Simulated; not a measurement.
# hypothetical GdMg2Pb2: which magnetic order is lowest

Does hypothetical GdMg2Pb2 prefer parallel or opposed moments?

Calculated with an electronic-structure code; PBEsol with U = 6 eV on Gd f; plane-wave spin-polarised DFT, collinear, default PAW files, relaxation of atoms and cell.

## (1) Set-up

Symmetry: I4/mmm, No. 139, tetragonal system. The conventional cell has a = 4.573 Å, b = 4.573 Å, c = 11.288 Å, α = 90.00°, β = 90.00°, γ = 90.00°. Gd has 8 Pb at 3.50 Å and 8 Mg at 3.63 Å nearest. Nearest to Mg lie 4 Pb at 2.73 Å and 4 Mg at 3.23 Å and 4 Gd at 3.63 Å. Nearest to Pb lie 1 Pb at 2.68 Å and 4 Mg at 2.73 Å and 4 Gd at 3.50 Å. invented: EuZn2Ge2 (I4/mmm) with Mg for Zn, Pb for Ge, Gd for Eu. Farther neighbours are not listed.

## (2) Coarse relaxation

Cell and atoms are relaxed together, until forces and stress fall under their thresholds.

File input.yaml:

```yaml
crystal:
  lattice:
    - [-2.286435, 2.286435, 5.643857]
    - [2.286435, -2.286435, 5.643857]
    - [2.286435, 2.286435, -5.643857]
  atoms:
    - { symbol: Gd, position: [0.0, 0.0, 0.0], spin: 7.0 }
    - { symbol: Mg, position: [0.25, 0.75, 0.5] }
    - { symbol: Mg, position: [0.75, 0.25, 0.5] }
    - { symbol: Pb, position: [0.61866134, 0.61866134, 0.0] }
    - { symbol: Pb, position: [0.38133866, 0.38133866, 0.0] }
magnetization:
  spin_polarized: true
kpoints:
  mp_grid: { grid: [8, 8, 8] }
hamiltonian:
  xc: pbesol
  hubbard: { sites: [{ species: Gd, l: f, u_eff: 6.0 }] }
scf:
  occupations: { method: fermi_dirac, width: 0.1 }
  lower_state_search: "off"
relax:
  adjacent_minimum: "off"
  f_tol: 0.05
  max_steps: 40
  cell: { stress_tol: 0.5 }
```

Command:

```
$ dft run input.yaml --threads 2 --pin off --max-ram 5120MiB --backend cpu --events-out ev --progress --plain --runs-dir out
```

Numbers of over 12 decimals in the logs are rounded to 6 here.

Log:

```text
basis.fft_grid_basis auto: the FFT boxes are laid along the combinations [[1, 0, 1], [0, 1, 1], [0, 0, 1]] of the cell's own vectors, 4.573, 4.573 and 6.505 Å long. The dense box has 32×32×45 points. Along the cell's own vectors, as sized, it would have 45×45×45, 1.98 times as many. Of the 16 symmetry operations that the crystal satisfies within crystal.symmetry.tolerance (time reversal apart; of a slab, those that k [...]
Gd: projections on atomic orbitals take those of the free atom [Kr 4d10] 4f7 5s2 5p6 5d1 6s2, of charge +0.00 (hamiltonian.pseudopotentials.projection_atoms); the dataset's partial waves leave at most 2.5e-4 of an orbital's norm unspanned inside its sphere
Mg: projections on atomic orbitals take those of the free atom [He] 2s2 2p6 3s2, of charge +0.00 (hamiltonian.pseudopotentials.projection_atoms); the dataset's partial waves leave at most 2.0e-8 of an orbital's norm unspanned inside its sphere
Pb: projections on atomic orbitals take those of the free atom [Xe 4f14] 5d10 6s2 6p2, of charge +0.00 (hamiltonian.pseudopotentials.projection_atoms); the dataset's partial waves leave at most 2.1e-5 of an orbital's norm unspanned inside its sphere
Engine: dft, aarch64-unknown-linux-gnu
Pseudopotentials: kind: paw
Pseudopotential: Gd, paw, valence charge 18, recommended cutoff 420 eV (normal), Gd.paw
Pseudopotential: Mg, paw, valence charge 10, recommended cutoff 420 eV (normal), Mg.paw
Pseudopotential: Pb, paw, valence charge 14, recommended cutoff 420 eV (normal), Pb.paw
Functional definition: PBEsol
  exchange = pbesol_x
  correlation = pbesol_c
Crystal: 5 atoms, lattice volume = 118.019 Å³
Basis set: ecut = 420 eV, 2339 PW (Γ), FFT grids on a1+a3, a2+a3, a3, exchange–correlation on 64×64×90 points (8 copies of the dense FFT grid, shifted against one another)
Bands: 44, of which v1, the nominal top of the filled ones, is band 33 counted from 1 (32 counted from 0)
Symmetry: 16 space group operations
Space group: I4/mmm (ITA 139), of the structure as read, at distance tolerance 4.9e-5 Å
Magnetic group: BNS 139.531 (UNI 1191), of the structure as read, at distance tolerance 4.9e-5 Å
k-points: 59 of 512
Non-local potential: Gd, projectors of the file, l = 0: 3, l = 1: 2, l = 2: 2, l = 3: 3
Non-local potential: Mg, projectors of the file, l = 0: 3, l = 1: 2, l = 2: 1
Non-local potential: Pb, projectors of the file, l = 0: 2, l = 1: 2, l = 2: 2, l = 3: 2
PAW form: soft (Blöchl's): semilocal exchange-correlation on the pseudo side does not see the compensation charge
PAW frozen core: Gd, regenerated for the run's functional, and the local potential with it (the file was generated under x = pbe(κ = 0.804, μ = 0.219515), c = pbe(β = 0.066725))
PAW frozen core: Mg, regenerated for the run's functional, and the local potential with it (the file was generated under x = pbe(κ = 0.804, μ = 0.219515), c = pbe(β = 0.066725))
PAW frozen core: Pb, regenerated for the run's functional, and the local potential with it (the file was generated under x = pbe(κ = 0.804, μ = 0.219515), c = pbe(β = 0.066725))
PAW one-centre angular grid: Gd, 590 points (default); XC on 64 Gauss nodes
PAW one-centre angular grid: Mg, 110 points (default); XC on 64 Gauss nodes
PAW one-centre angular grid: Pb, 590 points (default); XC on 64 Gauss nodes
Initial density: superposition of atomic densities (chi_scale 0.1, normalization cell, long waves kept (reshape's long-wave potential 0.00 eV rms))
Starting moments: Σ|m| = 7 μB on 1 of 5 sites
Initial wavefunctions: pseudopotential atomic-orbital guess
Functional: x = pbesol(κ = 0.804, μ = 0.123457), c = pbesol(β = 0.046)
SCF iter   1: F=—  HF=-36562.014716 eV  |F-HF|=—  |Δ(HF+E_count)|=         —  Δρ=1.42e-1 (↑1.42e-1 ↓6.37e-2)  dr2=3.46e1  dr2_m=8.35e0  M=6.280 μB ∫|m|=6.528 μB  β_m=0.30  ethr=3.10e-3  ⟨swp⟩=8.4  Hψ=23973  notcnv=0
[...]
relax step   6: F+E_penalty+E_count = -36562.83508197 eV  Δ(F+E_penalty+E_count) = -1.993e-3 eV  max|allowed force component| = 5.001e-3 eV/Å  Δτ_max = 0.0111 Å  P = +0.091 GPa  Ω = 131.292 Å³  energy of the carried Pulay correction = -1.630e-3 eV  (5 SCF iters, dr2 threshold 5.00e-7 eV, accepted)
[...]
relax step   8: F+E_penalty+E_count = -36562.86706366 eV  Δ(F+E_penalty+E_count) = -6.857e-3 eV  max|allowed force component| = 2.125e-2 eV/Å  Δτ_max = 0.0079 Å  P = +0.211 GPa  Ω = 131.864 Å³  energy of the carried Pulay correction = -6.721e-5 eV  (6 SCF iters, dr2 threshold 5.00e-7 eV, accepted)
[...]
relax step  10: F+E_penalty+E_count = -36562.86937711 eV  Δ(F+E_penalty+E_count) = -1.662e-4 eV  max|allowed force component| = 2.948e-3 eV/Å  Δτ_max = 0.0000 Å  P = -0.031 GPa  Ω = 132.525 Å³  stress off target by 7.03e-2 GPa  SCF on the basis re-selected at this cell (its energy is not comparable with the rows above)  (4 SCF iters)
basis re-selected at this cell: Δ(F+E_penalty+E_count) = -1.662e-4 eV, ΔP = -0.001 GPa vs the last step (what re-selecting the basis moved, of the pressure what is left beyond the Pulay correction that the steps carried, after the strain that the cell walked since its last selection, with what the two solves' SCF thresholds leave and, on support functions, any second-order correction that the steps lacked; it is no measure of the basis error at this ecutwfc). The dense FFT grid was sized anew with the basis: this SCF ran on 30×30×54 points, the steps before it on 30×30×50, so part of this shift can come from that change (see relax.cell in the input reference). [rest of the remark cut]
SCF converged after 4 iterations
Magnetization: 7.2856 μB (36.6428 up, 29.3572 down)
Absolute magnetization: 7.5357 μB (∫|ρ↑−ρ↓|, with the PAW one-centre terms)
Spin contamination: 0.0691 ħ² per cell (⟨S²⟩ above its minimum at these occupations)
Per-site moments (μB) at R_I (Å): [(7.229208, 1.423844), (-0.018742, 1.207892), (-0.018742, 1.207892), (-0.016363, 1.207892), (-0.016363, 1.207892)]
Free energy (F): -36562.869377 eV
Harris-Foulkes:  -36562.869377 eV  (|F-HF|=1.48e-9)
Internal energy: -36562.797924 eV  (E = F + TS)
E sigma→0 (E₀):  -36562.833651 eV
Entropy (-TS):   -0.071453 eV (-14.291 meV/atom)
Fermi energy:    10.144016 eV
--- Per-component energies (eV) ---
  E_band       = -831.001475
  E_kinetic    = 1139.266505
  E_local      = -7421.034346  (includes V_loc(G=0)·N_el)
  E_nonlocal   = 1184.204990
  E_hartree    = 2859.466276
  E_xc         = -726.691475
  E_vxc        = -592.403203  (∫ρ·V_xc dr)
  E_hubbard    = 0.055132  (on-site DFT+U / exact-exchange correction)
  E_vhub       = -20.933837  (the Hubbard potential's part of the band-sum identity)
  E_paw        = -27425.509790  (= ΣΔE_a)
  E_vpaw       = -839.033267  (= ΣTr[D̂ρ^β])
  E_aug_tail   = 0.000087  (compensation charges beyond the density's cutoff)
  E_ewald      = -6173.458432
  E_core_change = 0.903129  (= ΣΔE_core)
  E_smearing   = -0.071453  (= −TS)
  E_closure    = -0.000000  (closes the sum)
  Σ components = -36562.869377   (vs F -36562.869377, Δ=0.00e0)
--- Forces (eV/Å), atoms counted from 1 ---
  atom   1  Gd     0.00000000     0.00000000     0.00000000
  atom   2  Mg    -0.00000000    -0.00000000     0.00000000
  atom   3  Mg    -0.00000000    -0.00000000     0.00000000
  atom   4  Pb     0.00000000    -0.00000000    -0.00294819
  atom   5  Pb     0.00000000    -0.00000000     0.00294819
  max |Σ_I F_I| component: 3.47e-17 eV/Å
--- Stress (GPa, compression-positive) ---
       -0.070292       0.000000      -0.000000
        0.000000      -0.070292      -0.000000
        0.000000       0.000000       0.048520
  P = ⅓ Tr σ = -0.0307 GPa (-0.307 kbar)
Occupation matrices written to <dir>
--- Relaxed structure (8 steps of the walk, 8 accepted, 2 SCFs on fresh bases) ---
  F+E_penalty+E_count = -36562.86937711 eV   max|allowed force component| = 2.948e-3 eV/Å   (the final SCF, on the basis selected at the relaxed cell)
  cell:  # Å, volume = 132.5253 Å³
    - [-2.204663, 2.204663, 6.816391]
    - [2.204663, -2.204663, 6.816391]
    - [2.204663, 2.204663, -6.816391]
  atoms:
    - { symbol: Gd, position: [-1.2294595529098687e-19, -1.2294595529098877e-19, 0] }
    - { symbol: Mg, position: [0.250000, 0.75, 0.5] }
    - { symbol: Mg, position: [0.75, 0.250000, 0.5] }
    - { symbol: Pb, position: [0.608638, 0.608638, 0] }
    - { symbol: Pb, position: [0.391362, 0.391362, 0] }
```

Elapsed: 2.8 min, on 2 threads of Arm Neoverse V2, shared host; peak memory 0.95 GiB; 5.5 min of CPU time.

Relaxation path:

```csv
step,energy less that of the first step (eV),largest force component (eV/Å),pressure (GPa),volume (Å³)
1,0.0000,0.6400,8.47,118.02
2,-0.4184,0.7877,2.92,127.10
3,-0.5989,0.5032,-0.65,135.69
4,-0.7526,0.2226,-0.48,133.76
5,-0.7981,0.1296,0.31,130.68
6,-0.8001,0.0050,0.09,131.29
7*,-0.8252,0.0001,0.43,131.29
8,-0.8321,0.0212,0.21,131.86
9,-0.8342,0.0029,-0.03,132.53
10*,-0.8344,0.0029,-0.03,132.53
```

Relaxation steps marked * repeat the geometry before them on a plane-wave basis chosen anew for their cell, so energy and pressure can jump there.

Forces are held to the 16 operations that the run works with; a distortion that breaks them can't arise in this run.

```csv
cell as run,before,after,change
a (Å),6.505,7.496,+15.2 %
b (Å),6.505,7.496,+15.2 %
c (Å),6.505,7.496,+15.2 %
α (°),138.84,145.79,+5.0 %
β (°),138.84,145.79,+5.0 %
γ (°),59.62,49.16,-17.5 %
volume (Å³/atom),23.60,26.51,+12.3 %
```

The atoms that moved most (Å, as changes of fractional coordinates times the final cell):

```csv
atom,dx,dy,dz,length
Pb4,0.000,0.000,-0.137,0.137
Pb5,0.000,0.000,0.137,0.137
```

The relaxation ends with a largest force component of 0.0029 eV/Å and a pressure of -0.03 GPa.

## (3) Relaxing the structure

This relaxation starts from the cell in which the run before ended, with a plane-wave basis chosen for that cell.

input.yaml, the sections that differ from step 2:

```yaml
crystal:
  lattice:
    - [-2.20466308, 2.20466308, 6.81639075]
    - [2.20466308, -2.20466308, 6.81639075]
    - [2.20466308, 2.20466308, -6.81639075]
  atoms:
    - { symbol: Gd, position: [0.0, 0.0, 0.0], spin: 7.0 }
    - { symbol: Mg, position: [0.25, 0.75, 0.5] }
    - { symbol: Mg, position: [0.75, 0.25, 0.5] }
    - { symbol: Pb, position: [0.60863762, 0.60863762, 0.0] }
    - { symbol: Pb, position: [0.39136238, 0.39136238, 0.0] }
kpoints:
  mp_grid: { grid: [12, 12, 12] }
relax:
  adjacent_minimum: "off"
  f_tol: 0.01
  max_steps: 60
  cell: {}
# magnetization, hamiltonian, scf: as in step 2
```

Log:

```text
[...]
Crystal: 5 atoms, lattice volume = 132.525 Å³
Basis set: ecut = 420 eV, 2623 PW (Γ), FFT grids on a1+a3, a2+a3, a3, exchange–correlation on 60×60×108 points (8 copies of the dense FFT grid, shifted against one another)
Bands: 44, of which v1, the nominal top of the filled ones, is band 33 counted from 1 (32 counted from 0)
Symmetry: 16 space group operations
[...]
k-points: 163 of 1728
[...]
Starting moments: Σ|m| = 7 μB on 1 of 5 sites
[...]
SCF iter   1: F=—  HF=-36562.567842 eV  |F-HF|=—  |Δ(HF+E_count)|=         —  Δρ=1.34e-1 (↑1.34e-1 ↓5.77e-2)  dr2=4.20e1  dr2_m=6.84e0  M=6.220 μB ∫|m|=6.311 μB  β_m=0.30  ethr=3.10e-3  ⟨swp⟩=7.6  Hψ=62854  notcnv=0
[...]
SCF iter  16: F=-36562.871556 eV  HF=-36562.871556 eV  |F-HF|=1.40e-8  |Δ(HF+E_count)|=   1.57e-7  Δρ=3.12e-6 (↑2.86e-6 ↓3.12e-6)  dr2=4.23e-8  dr2_m=4.21e-9  M=7.288 μB ∫|m|=7.531 μB  ethr=1.52e-10  ⟨swp⟩=3.2  Hψ=58145  notcnv=0
SCF 1 converged in 16 iterations: F = -36562.871556 eV  dr2 = 4.23e-8
[...]
relax step   1: F+E_penalty+E_count = -36562.87155602 eV  Δ(F+E_penalty+E_count) = +0.000e0 eV  max|allowed force component| = 2.234e-2 eV/Å  Δτ_max = 0.0000 Å  P = -0.059 GPa  Ω = 132.525 Å³  (16 SCF iters, dr2 threshold 1.00e-7 eV, accepted)
[...]
relax step   2: F+E_penalty+E_count = -36562.87351262 eV  Δ(F+E_penalty+E_count) = -1.957e-3 eV  max|allowed force component| = 2.163e-3 eV/Å  Δτ_max = 0.0051 Å  P = +0.069 GPa  Ω = 132.181 Å³  energy of the carried Pulay correction = +3.787e-5 eV  (6 SCF iters, dr2 threshold 1.81e-7 eV, accepted)
[...]
relax step   4: F+E_penalty+E_count = -36562.87447626 eV  Δ(F+E_penalty+E_count) = +4.528e-5 eV  max|allowed force component| = 4.585e-2 eV/Å  Δτ_max = 0.0060 Å  P = -0.045 GPa  Ω = 132.539 Å³  energy of the carried Pulay correction = -1.475e-6 eV  (6 SCF iters, dr2 threshold 6.20e-8 eV, rejected (line search))
[...]
relax step   6: F+E_penalty+E_count = -36562.87470269 eV  Δ(F+E_penalty+E_count) = -3.780e-5 eV  max|allowed force component| = 2.552e-4 eV/Å  Δτ_max = 0.0003 Å  P = +0.000 GPa  Ω = 132.395 Å³  energy of the carried Pulay correction = +1.433e-5 eV  (6 SCF iters, dr2 threshold 8.39e-9 eV, accepted)
[...]
relax step   7: F+E_penalty+E_count = -36562.87470133 eV  Δ(F+E_penalty+E_count) = +1.355e-6 eV  max|allowed force component| = 2.473e-4 eV/Å  Δτ_max = 0.0000 Å  P = +0.000 GPa  Ω = 132.395 Å³  stress off target by 3.11e-3 GPa  SCF on the basis re-selected at this cell (its energy is not comparable with the rows above)  (5 SCF iters)
basis re-selected at this cell: Δ(F+E_penalty+E_count) = +1.355e-6 eV, ΔP = +0.000 GPa vs the last step (what re-selecting the basis moved, of the pressure what is left beyond the Pulay correction that the steps carried, after the strain that the cell walked since its last selection, with what the two solves' SCF thresholds leave and, on support functions, any second-order correction that the steps lacked; it is no m [...]
SCF converged after 5 iterations
Magnetization: 7.2798 μB (36.6399 up, 29.3601 down)
Absolute magnetization: 7.5268 μB (∫|ρ↑−ρ↓|, with the PAW one-centre terms)
[...]
Per-site moments (μB) at R_I (Å): [(7.224201, 1.417122), (-0.018423, 1.213096), (-0.018423, 1.213096), (-0.016474, 1.213096), (-0.016474, 1.213096)]
Free energy (F): -36562.874701 eV
[...]
Internal energy: -36562.803351 eV  (E = F + TS)
E sigma→0 (E₀):  -36562.839026 eV
Entropy (-TS):   -0.071350 eV (-14.270 meV/atom)
Fermi energy:    10.169610 eV
[...]
--- Forces (eV/Å), atoms counted from 1 ---
  atom   1  Gd     0.00000000     0.00000000    -0.00000000
  atom   2  Mg    -0.00000000    -0.00000000     0.00000000
  atom   3  Mg    -0.00000000     0.00000000     0.00000000
  atom   4  Pb     0.00000000     0.00000000     0.00024727
  atom   5  Pb    -0.00000000    -0.00000000    -0.00024727
  max |Σ_I F_I| component: 1.39e-17 eV/Å
--- Stress (GPa, compression-positive) ---
       -0.001388       0.000000       0.000000
        0.000000      -0.001388       0.000000
        0.000000       0.000000       0.003112
  P = ⅓ Tr σ = 0.0001 GPa (0.001 kbar)
Occupation matrices written to <dir>
--- Relaxed structure (6 steps of the walk, 5 accepted, 1 SCFs on fresh bases) ---
[...]
cell:  # Å, volume = 132.3951 Å³
    - [-2.188680, 2.188680, 6.909512]
    - [2.188680, -2.188680, 6.909512]
    - [2.188680, 2.188680, -6.909512]
  atoms:
    - { symbol: Gd, position: [0, 0, 0] }
    - { symbol: Mg, position: [0.250000, 0.75, 0.500000] }
    - { symbol: Mg, position: [0.75, 0.250000, 0.500000] }
    - { symbol: Pb, position: [0.607860, 0.607860, 0] }
    - { symbol: Pb, position: [0.392140, 0.392140, 0] }
```

Wall time 5.3 min (2 threads); peak memory 1.9 GiB.

The steps of the relaxation:

```csv
step,energy less that of the first step (eV),largest force component (eV/Å),pressure (GPa),volume (Å³)
1,0.0000,0.0223,-0.06,132.53
2,-0.0020,0.0022,0.07,132.18
3,-0.0030,0.0315,-0.06,132.55
4,-0.0029,0.0458,-0.05,132.54
5,-0.0031,0.0050,-0.02,132.46
6,-0.0031,0.0003,0.00,132.40
7*,-0.0031,0.0002,0.00,132.40
```

Relaxation steps marked * repeat the geometry before them on a plane-wave basis chosen anew for their cell, so energy and pressure can jump there. Relaxation step 4 was tried and not accepted.

Forces are held to the 16 operations that the run works with; a distortion that breaks them can't arise in this run.

```csv
"conventional cell, symmetrised",before,after,change
a (Å),4.409,4.377,-0.7 %
b (Å),4.409,4.377,-0.7 %
c (Å),13.633,13.819,+1.4 %
volume (Å³/atom),26.51,26.48,-0.1 %
```

The atoms that moved most (Å, as changes of fractional coordinates times the final cell):

```csv
atom,dx,dy,dz,length
Pb4,0.000,0.000,-0.011,0.011
Pb5,0.000,0.000,0.011,0.011
```

Final coordinates:

```xyz
5
Lattice="-2.1887 2.1887 6.9095 2.1887 -2.1887 6.9095 2.1887 2.1887 -6.9095" Properties=species:S:1:pos:R:3 pbc="T T T"
Gd    0.0000    0.0000    0.0000
Mg    2.1887    0.0000    3.4548
Mg    0.0000    2.1887    3.4548
Pb    0.0000    0.0000    8.4000
Pb    0.0000    0.0000    5.4190
```

The relaxation ends with a largest force component of 2.5e-4 eV/Å and a pressure of 0.00 GPa.

## (4) Order 1, typed as ferro +

A self-consistent run from these starting moments shows which magnetic state they lead to.

All moments start parallel, the simplest order.

input.yaml, the sections that differ from step 3:

```yaml
crystal:
  lattice:
    - [-2.18867993, 2.18867993, 6.90951152]
    - [2.18867993, -2.18867993, 6.90951152]
    - [2.18867993, 2.18867993, -6.90951152]
  atoms:
    - { symbol: Gd, position: [0.0, 0.0, 0.0], spin: 7.0 }
    - { symbol: Mg, position: [0.25, 0.75, 0.5] }
    - { symbol: Mg, position: [0.75, 0.25, 0.5] }
    - { symbol: Pb, position: [0.60786024, 0.60786024, 0.0] }
    - { symbol: Pb, position: [0.39213976, 0.39213976, 0.0] }
checkpoint:
  write: ground.run
  compress: false
  write_wavefunctions: false
  write_every: 100000
# magnetization, kpoints, hamiltonian, scf: as in step 3
# relax: removed
```

Log:

```text
[...]
Crystal: 5 atoms, lattice volume = 132.395 Å³
Basis set: ecut = 420 eV, 2591 PW (Γ), FFT grids on a1+a3, a2+a3, a3
Bands: 44, of which v1, the nominal top of the filled ones, is band 33 counted from 1 (32 counted from 0)
Symmetry: 16 space group operations
[...]
k-points: 163 of 1728
[...]
Starting moments: Σ|m| = 7 μB on 1 of 5 sites
[...]
SCF iter   1: F=—  HF=-36562.504090 eV  |F-HF|=—  |Δ(HF+E_count)|=         —  Δρ=1.34e-1 (↑1.34e-1 ↓5.75e-2)  dr2=4.06e1  dr2_m=7.06e0  M=6.284 μB ∫|m|=6.366 μB  β_m=0.30  ethr=3.10e-3  ⟨swp⟩=7.6  Hψ=63041  notcnv=0
[...]
SCF iter  17: F=-36562.874693 eV  HF=-36562.874693 eV  |F-HF|=2.23e-9  |Δ(HF+E_count)|=   1.88e-9  Δρ=9.34e-7 (↑9.34e-7 ↓8.66e-7)  dr2=5.24e-9  dr2_m=2.90e-10  M=7.280 μB ∫|m|=7.523 μB  ethr=5.44e-11  ⟨swp⟩=1.0  Hψ=38693  notcnv=0
SCF 1 converged in 17 iterations: F = -36562.874693 eV  dr2 = 5.24e-9
[...]
SCF converged after 17 iterations
an eigenvalue changed by more than its tolerance at an iteration that met the thresholds in force, so the SCF went on 1 time: the last check found none over its tolerance
Magnetization: 7.2798 μB (36.6399 up, 29.3601 down)
Absolute magnetization: 7.5268 μB (∫|ρ↑−ρ↓|, with the PAW one-centre terms)
[...]
Per-site moments (μB) at R_I (Å): [(7.224214, 1.417122), (-0.018426, 1.213096), (-0.018426, 1.213096), (-0.016476, 1.213096), (-0.016476, 1.213096)]
Free energy (F): -36562.874693 eV
[...]
Internal energy: -36562.803344 eV  (E = F + TS)
E sigma→0 (E₀):  -36562.839018 eV
Entropy (-TS):   -0.071350 eV (-14.270 meV/atom)
Fermi energy:    10.169611 eV
[...]
Occupation matrices written to <dir>
```

It took 88 s on 2 threads; peak memory 1.6 GiB.

Reading the cycles: dr2 is the Hartree energy of the density residual (eV), the measure of convergence; HF is the Harris–Foulkes estimate of the energy, which meets the free energy F at convergence.

Site moment by atom:

```csv
atom,site moment (μB)
Gd1,7.22
Mg2,-0.02
Mg3,-0.02
Pb4,-0.02
Pb5,-0.02
```

The run ends ferromagnetic, with moments up to 7.22 μB.

(Continued in part 2 of 2.)

[Logs and program files are shortened in this print: banners, set-up blocks, solver, clock and traceback lines can be left out without a mark of their own.]

[Logs are printed without paths, hosts, clocks, repeated set-up lines and the standing remarks that a program may print on its own settings, such as how far it seeks lower states.]

[Hosts, paths, dates, database ids (printed as entryN), source tags and the programs' standing remarks are cut or masked in the printed files.]

[Where a cell is said to come from a database of computed structures, the database is the Materials Project.]
